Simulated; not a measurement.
# Mg_Al in AlN (P6_3mc), charge +1

Aim: the structure, spin and electronic states of Mg_Al in AlN (P6_3mc) with charge +1. The model is a cell of 72 host atoms with 1 Al taken out and 1 Mg put in.

Method: plane-wave PAW DFT, r2SCAN and HSE06; relaxation and single points of a defect supercell at fixed charge in a uniform background.

This is a report of a sequence of runs, with most program output left out.

**1. The structure**

The cell holds 72 atoms: 35 Al, 36 N and 1 Mg. Its edges and angles: a = 9.320 Å, b = 9.320 Å, c = 9.956 Å, α = 90.0°, β = 90.0°, γ = 120.0°. It derives from AlN (space group P6_3mc). Nearest the centre at fractional (0.444, 0.556, 0.500): Mg34 at 0.00 Å, N11 at 1.89 Å, N43 at 1.89 Å, N35 at 1.89 Å, N40 at 1.90 Å, Al9 at 3.07 Å, Al13 at 3.07 Å, Al41 at 3.07 Å. The cell carries charge +1.

Coordinates:

Known beforehand: the electronic dielectric constant, (4.49, 4.49, 4.72), and the static one, (8.15, 8.15, 9.65), computed on the host (DFPT, PBEsol, on the r2SCAN cell), and a cell off the functional's own equilibrium shifts the ionic part.

The cell's shortest repeat is 9.3 Å.

Spin is on, and the cell's moment is fixed at 2 μB.

**2. Geometry, r2SCAN**

Each atom starts 0.05 Å or so off its site in a random direction: a symmetric start keeps its symmetry, and would miss off-centre moves and Jahn–Teller distortions. Forces are taken at one point at (¼, ¼, ¼). The cell holds 1 electron fewer than the neutral one, with a uniform background that keeps it neutral on the whole. The moment is locked at 2 μB to get this spin state; other moments, where tried, are runs of their own.

The input, qp1_M2.relax/input.yaml:

```yaml
crystal:
  lattice:
    - [3.10652185, 3.0e-08, 0.0]
    - [-1.55326095, 2.69032682, 0.0]
    - [0.0, 0.0, 4.97823886]
  atoms:
    - { symbol: Al, position: [0.666667, 0.333333, 0.499203] }
    - { symbol: Al, position: [0.333333, 0.666667, 0.999203] }
    - { symbol: "N", position: [0.666667, 0.333333, 0.880797] }
    - { symbol: "N", position: [0.333333, 0.666667, 0.380797] }
  supercell: [3, 3, 2]
  defects: [{ substitution: { at: 33, symbol: Mg } }]
total_charge: 1
basis:
  ecutwfc: 500
  xc_grid: 2
hamiltonian:
  xc: r2scan
  pseudopotentials: { kind: paw, paw: { folder: soft_1 } }
kpoints:
  mp_grid: { grid: [1, 1, 1], shift: [0.25, 0.25, 0.25] }
magnetization:
  spin_polarized: true
  initial_magnetization: 2
  spin_locking: { lock_magnetization: hard }
scf:
  occupations: { method: fixed }
  max_iter: 80
output:
  forces: true
  charged_corrections:
    epsilon: [4.49, 4.49, 4.72]
    static_epsilon: [8.15, 8.15, 9.65]
    defect_position: [0.444444, 0.555556, 0.499602]
relax:
  f_tol: 0.02
  max_steps: 60
  random_displacement: { amplitude: 0.05, seed: 2204 }
checkpoint:
  write: "../qp1_M2.relax.run"
  compress: false
  write_wavefunctions: true
  write_every: 100000
```

Command:

```sh
$ dft run input.yaml --threads 8 --pin off --max-ram 18841MiB --backend cpu --events-out ev --progress --plain --runs-dir out
```

Wall time 2.5 min (8 threads of Arm Neoverse V1, shared host); peak memory 2.8 GiB.

Step by step:

```
step  energy less that of the first step (eV)  largest force component (eV/Å)
   1                                   0.0000                          2.2278
   2                                  -1.5986                          1.1723
   3                                  -2.3289                          0.6352
   4                                  -2.3970                          0.2385
   5                                  -2.3934                          0.2431
   6                                  -2.4074                          0.0138
```

Relaxation step 5 was tried and not accepted.

The atoms that moved most (Å, from the sites as typed, ahead of the random displacement, the mean shift of all atoms taken out):

```
atom      dx      dy      dz  length
 N35   0.144  -0.081  -0.050   0.172
 N40   0.002   0.000   0.152   0.152
 N11  -0.120  -0.072  -0.034   0.144
 N43   0.003   0.138  -0.031   0.142
Mg34  -0.012   0.004  -0.058   0.060
Al33   0.020  -0.011  -0.047   0.052
Al26  -0.006  -0.041   0.022   0.047
Al58   0.031   0.028   0.021   0.046
```

The largest force component ends at 0.0138 eV/Å, within the tolerance of 0.02 eV/Å. The energy fell by 2.41 eV, counted from the randomly displaced start.

Neighbours of Mg34 at the end:

```
atom  distance (Å)
 N11         2.007
 N43         2.008
 N35         2.055
 N40         2.110
 N36         2.996
 Al9         3.043
Al41         3.043
Al33         3.079
Al10         3.111
Al42         3.111
 Al2         3.131
Al66         3.135
```

**3. Relaxation, HSE06**

A change of functional changes the forces, most of all where a carrier localises, so the structure is relaxed again under HSE06.

The input, qp1_M2.hrelax/input.yaml:

```yaml
crystal:
  checkpoint: "../qp1_M2.relax.run"
  host: checkpoint
total_charge: 1
basis:
  ecutwfc: 420
  xc_grid: 2
hamiltonian:
  xc: hse06
  pseudopotentials: { kind: paw, paw: { folder: soft_1 } }
kpoints:
  mp_grid: { grid: [1, 1, 1], shift: [0.25, 0.25, 0.25] }
magnetization:
  spin_polarized: true
  initial_magnetization: 2
  spin_locking: { lock_magnetization: hard }
scf:
  occupations: { method: fixed }
  max_iter: 80
output:
  forces: true
  charged_corrections:
    epsilon: [4.49, 4.49, 4.72]
    static_epsilon: [8.15, 8.15, 9.65]
    defect_position: [0.444444, 0.555556, 0.499602]
relax:
  f_tol: 0.03
  max_steps: 40
  escape_saddle: false
checkpoint:
  write: "../qp1_M2.hrelax.run"
  compress: false
  write_wavefunctions: true
  write_every: 100000
```

Wall time 12 min (8 threads); peak memory 3.5 GiB.

Relaxation path:

```
step  energy less that of the first step (eV)  largest force component (eV/Å)
   1                                   0.0000                          0.4135
   2                                  -0.0279                          0.2515
   3                                  -0.0508                          0.0839
   4                                  -0.0520                          0.0125
```

The atoms that moved most (Å):

```
atom      dx      dy      dz  length
Al33   0.001   0.000  -0.033   0.033
 N35   0.025  -0.016  -0.013   0.033
 N40   0.001  -0.001   0.032   0.032
Al37   0.021  -0.012   0.016   0.029
Al26  -0.007  -0.027   0.005   0.028
Mg34  -0.008   0.005  -0.026   0.028
Al58   0.021   0.015   0.006   0.027
Al45  -0.001   0.026   0.005   0.027
```

The largest force component ends at 0.0125 eV/Å, within the tolerance of 0.03 eV/Å. The energy fell by 0.05 eV.

Neighbours of Mg34 at the end:

```
atom  distance (Å)
 N11         1.980
 N43         1.983
 N35         2.089
 N40         2.168
 N36         2.962
 Al9         3.013
Al41         3.015
Al33         3.091
Al10         3.098
Al42         3.100
 Al2         3.134
Al66         3.138
```

**4. Levels and charges at this geometry**

This run also reports how far each state near the gap is spread, and the spin density at the nuclei.

The input, qp1_M2.hyb/input.yaml:

```yaml
crystal:
  checkpoint: "../qp1_M2.hrelax.run"
  host: checkpoint
total_charge: 1
basis:
  ecutwfc: 420
  xc_grid: 2
hamiltonian:
  xc: hse06
  pseudopotentials: { kind: paw, paw: { folder: soft_1 } }
kpoints:
  mp_grid: { grid: [1, 1, 1], shift: [0.25, 0.25, 0.25] }
magnetization:
  spin_polarized: true
  initial_magnetization: 2
  spin_locking: { lock_magnetization: hard }
scf:
  occupations: { method: fixed }
  max_iter: 80
output:
  forces: true
  charged_corrections:
    epsilon: [4.49, 4.49, 4.72]
    static_epsilon: [8.15, 8.15, 9.65]
    defect_position: [0.444444, 0.555556, 0.499602]
  eigenvalues: true
  eigenstates: { localisation: true }
  populations: true
  efg: {}
  write_density: true
  write_potential: true
  volumetric_format: npy
checkpoint:
  read: "../qp1_M2.hrelax.run"
  write: "../qp1_M2.hyb.run"
  compress: false
  write_wavefunctions: false
  write_every: 100000
```

Wall time 2.5 min (8 threads); peak memory 3.1 GiB.

States next to the filling edge at the first k-point, on the run's own zero (eigenstates.tsv). The participation number counts the atoms that a state is spread over, of 72; bands count from 0.

```
spin  band  energy (eV)  occupation  participation  largest share on  share
down   140        5.637        1.00           39.4               N63   0.05
down   141        5.745        1.00           38.7               N43   0.07
down   142        5.796        1.00           36.5               N36   0.07
down   143        5.838        1.00           36.4               N11   0.07
down   144        5.913        1.00           35.0               N23   0.06
down   145        6.051        1.00           34.2               N11   0.08
down   146        7.021        0.00            8.9               N35   0.24
down   147        7.310        0.00            5.3               N40   0.35
down   148       12.923        0.00           65.4              Al37   0.03
down   149       12.964        0.00           67.8              Al45   0.02
down   150       13.142        0.00           66.8               N64   0.03
  up   142        5.607        1.00           41.3               N20   0.05
  up   143        5.644        1.00           37.8               N51   0.06
  up   144        5.793        1.00           41.4               N28   0.05
  up   145        5.799        1.00           41.8                N4   0.04
  up   146        5.864        1.00           36.5               N23   0.05
  up   147        5.990        1.00           40.6               N68   0.04
  up   148       12.914        0.00           65.3              Al37   0.03
  up   149       12.956        0.00           67.4              Al45   0.03
  up   150       13.094        0.00           64.4               N64   0.03
  up   151       13.181        0.00           64.8              Al18   0.03
  up   152       13.248        0.00           63.8              Al61   0.03
```

Under HSE06 at one point at (¼, ¼, ¼), the highest filled state is spin down, spread over 34 of 72 atoms, and the lowest empty one, 0.97 eV above it, is spin down, spread over 9 of 72 atoms.

Valence electrons by atom (Löwdin), nearest atoms first, with the excess over far atoms of the same element, which can also hold differences between inequivalent host sites (the log counts sites from 0):

```
atom  distance from the centre (Å)  electrons  excess
Mg34                          0.09      8.382       -
 N43                          2.01      6.130   0.093
 N11                          2.02      6.137   0.101
 N40                          2.09      5.867  -0.169
 N35                          2.09      5.889  -0.147
 N36                          3.04      6.041   0.005
Al41                          3.09      1.906   0.030
 Al9                          3.09      1.906   0.030
```

The largest moments in the atoms' spheres: N40 0.46, N35 0.44, N43 0.12, N11 0.11, N27 0.08, N59 0.07 μB.

Isotropic hyperfine couplings from the contact spin densities (Fermi contact term with core polarisation, no dipolar part), the largest:

```
atom  isotope  distance from the centre (Å)  contact spin density (e/Å³)  A (MHz)
Al26     27Al                          3.16                       -0.176    -15.2
Al58     27Al                          3.16                       -0.171    -14.8
Al13     27Al                          3.12                       -0.153    -13.2
Mg34     25Mg                          0.09                       -0.645     13.1
Al45     27Al                          3.12                       -0.151    -13.1
Al37     27Al                          3.14                       -0.151    -13.0
Al33     27Al                          3.14                       -0.129    -11.1
 N40      14N                          2.09                        0.308      7.4
 N35      14N                          2.09                        0.307      7.3
Al42     27Al                          3.12                      -0.0848     -7.3
```

Spin density in the ac plane at fractional y = 0.556, through the centre, with atoms of Al and N and Mg within 0.45 Å of it.

Values in units of 1e-1 e/Å³, 13 rows by 16 columns, each cell a mean:
```
0.0 0.0 0.0 0.0 0.0 0.0 0.0 0.0 0.0 0.0 0.0 0.0 0.0 0.0 0.0 0.0
0.0 0.0 0.0 0.0 0.0 0.0 0.0 0.0 0.0 0.0 0.0 0.0 0.0 0.0 0.0 0.0
0.0 0.0 0.0 0.0 0.0 0.1 1.0 1.9 0.4 0.0 0.0 0.0 0.0 0.0 0.0 0.0
0.0 0.0 0.0 0.0 0.0 0.0 2.0 5.2 0.5 0.0 0.0 0.0 0.0 0.0 0.0 0.0
0.0 0.0 0.0 0.0 0.0 0.1 2.0 4.2 0.7 0.0 0.0 0.0 0.0 0.0 0.0 0.0
0.0 0.0 0.0 0.0 0.0 0.0 0.2 0.3 0.1 0.0 0.0 0.0 0.0 0.0 0.0 0.0
0.0 0.0 0.0 0.0 0.0 0.0 0.0 0.0 0.1 0.3 0.1 0.0 0.0 0.0 0.0 0.0
0.0 0.0 0.0 0.0 0.0 0.0 0.0 0.0 0.1 0.3 0.0 0.0 0.0 0.0 0.0 0.0
0.0 0.0 0.0 0.0 0.0 0.0 0.0 0.0 0.0 0.0 0.0 0.0 0.0 0.0 0.0 0.0
0.0 0.0 0.0 0.0 0.0 0.0 0.0 0.1 0.0 0.0 0.0 0.0 0.1 0.0 0.0 0.0
0.0 0.1 0.1 0.0 0.0 0.0 0.1 0.1 0.1 0.0 0.0 0.1 0.2 0.1 0.0 0.0
0.0 0.0 0.0 0.0 0.0 0.0 0.0 0.0 0.0 0.0 0.0 0.0 0.0 0.0 0.0 0.0
0.0 0.0 0.0 0.0 0.0 0.0 0.0 0.0 0.0 0.0 0.0 0.0 0.0 0.0 0.0 0.0
```
Columns run along a (9.3 Å), rows up along c (10.0 Å). Atoms in or near the plane, at fractional coordinates: Al at (0.11, 0.50), N at (0.11, 0.19), Al at (0.11, 0.00), N at (0.11, 0.69), Mg at (0.44, 0.49), N at (0.44, 0.19), Al at (0.44, 0.00), N at (0.44, 0.71), Al at (0.79, 0.50), N at (0.78, 0.19), Al at (0.78, 0.00), N at (0.78, 0.69).

Valence density in the ac plane at fractional y = 0.556, through the centre, with atoms of Al and N and Mg within 0.45 Å of it. It is the smooth field of the valence electrons, not physical close to the nuclei.

Values in e/Å³, 13 rows by 16 columns, each cell a mean:
```
 0  0  0  0  1  0  0  0  0  0  0  0  0  0  0  1
 0  0  0  0  0  0  0  0  0  0  0  0  0  0  0  0
 0  0  0  0  0  0  0  1  0  0  0  0  0  0  0  0
 1  2  2  1  0  0  2  3  1  0  0  1  3  2  0  0
 1  2  2  0  0  0  1  1  1  0  0  1  2  1  0  0
 0  0  0  0  0  0  1  1  0  0  0  0  0  0  0  0
 0  0  0  0  0  0  7 16  1  0  0  0  0  0  0  0
 0  0  0  0  0  0  1  1  0  0  0  0  0  0  0  0
 0  0  0  0  0  0  0  0  0  0  0  0  0  0  0  0
 0  1  1  0  0  0  1  1  1  0  0  1  1  1  0  0
 1  3  3  1  0  0  2  3  1  0  0  1  3  2  0  0
 0  1  1  0  0  0  1  1  0  0  0  0  1  1  0  0
 0  0  0  0  0  0  0  0  0  0  0  0  0  0  0  0
```
Columns run along a (9.3 Å), rows up along c (10.0 Å). Atoms in or near the plane, at fractional coordinates: Al at (0.11, 0.50), N at (0.11, 0.19), Al at (0.11, 0.00), N at (0.11, 0.69), Mg at (0.44, 0.49), N at (0.44, 0.19), Al at (0.44, 0.00), N at (0.44, 0.71), Al at (0.79, 0.50), N at (0.78, 0.19), Al at (0.78, 0.00), N at (0.78, 0.69).

Electrostatic potential energy in the ac plane at fractional y = 0.556, through the centre, with atoms of Al and N and Mg within 0.45 Å of it. With pseudopotentials it is smooth inside the atoms' cores, unlike the true potential.

Values in eV, 13 rows by 16 columns, each cell a mean:
```
  1  -1  -2   2   9   5  -2   0  -1   8   8  -2   1  -3   6   9
  9   6   7   9  10  10   7   6   9  10  10   8   6   7  10  10
  8   9   9   7   3   6   6   2   7   4   4   8   9   9   5   2
  3 -25 -22   4   1   5 -21 -36  -4   3   3  -4 -30 -12   4   1
  7 -18 -14   8   9   9  -2 -11   5   9   9   1 -22  -6   9   9
  3  -2  -2   4  10   7  -6 -13   2   9   8   0  -1  -2   6   9
 -3   6   4   0   9   3 -33 -41 -14   7   7  -4   8   0   3   8
  6  -1  -1   7  10   8  -4 -11   3   9   9   4  -1   1   8  10
  9  10  10   9   7   9  10   9   9   8   8  10  10  10   8   7
  6  -3  -2   5  -1   4   0  -8   5   1   1   5  -6   2   3  -1
  3 -32 -29   5   6   7 -20 -35  -3   5   5  -6 -37 -17   7   5
  8  -3  -2   8  10   9   1  -4   6  10  10   5  -6   2   9  10
 -2   3   2   0   9   3  -1   5  -3   8   7  -3   5  -2   4   9
```
Columns run along a (9.3 Å; values clipped at the 3rd and 97th percentile), rows up along c (10.0 Å). Atoms in or near the plane, at fractional coordinates: Al at (0.11, 0.50), N at (0.11, 0.19), Al at (0.11, 0.00), N at (0.11, 0.69), Mg at (0.44, 0.49), N at (0.44, 0.19), Al at (0.44, 0.00), N at (0.44, 0.71), Al at (0.79, 0.50), N at (0.78, 0.19), Al at (0.78, 0.00), N at (0.78, 0.69).

**5. Summary of results**

```
charge                                                                 : +1
total moment                                                           : 2.00 μB, locked in the input
energy gained in the first finished relaxation of this state as set up : 2.41 eV, from the randomly displaced start
largest displacement from the ideal sites (HSE06)                      : 0.21 Å, counted against the far atoms
neighbours of Mg34 (HSE06)                                             : N 1.98, N 1.98, N 2.09, N 2.17, N 2.96, Al 3.01, Al 3.02 Å
move of Mg34 off its site                                              : 0.09 Å
highest filled state at the first k-point                              : spin down, spread over 34 of 72 atoms
lowest empty state at the first k-point                                : 0.97 eV above it, spin down, spread over 9 of 72 atoms
largest moment in an atom's sphere                                     : 0.46 μB on N40, 2.1 Å from the centre; 1 other comes within a tenth of that
largest contact hyperfine coupling                                     : -15.2 MHz (27Al, Al26)
```

What this shows: At charge +1 the cell relaxes by 2.41 eV from its start (a figure that depends in part on that start) in its first finished relaxation; after the last one (HSE06) atoms stand up to 0.21 Å from the ideal sites; at the first k-point the highest filled state is spread over 34 of 72 atoms and the lowest empty one lies 0.97 eV above it. The energy fell by 2.407 eV from the randomly displaced start; against the sites as typed, N35 ends farthest off, by 0.17 Å, once the mean shift is taken out. Under HSE06, first to last step the energy falls by 0.052 eV; the largest move, 0.033 Å, is that of Al33 and 1 other atom alike. Keep in mind: one k-point off the zone centre stands for the whole zone.

[Logs are printed without paths, hosts, clocks, repeated set-up lines and the standing remarks that a program may print on its own settings, such as how far it seeks lower states.]

[Hosts, paths, dates, database ids (printed as entryN), source tags and the programs' standing remarks are cut or masked in the printed files.]

[A defect's name tells the site on which it was built; relaxed atoms can leave that site.]

[For some hosts the program warned that the k-mesh of the response run may be too coarse for force constants and the static dielectric constant; such warnings are not shown here.]
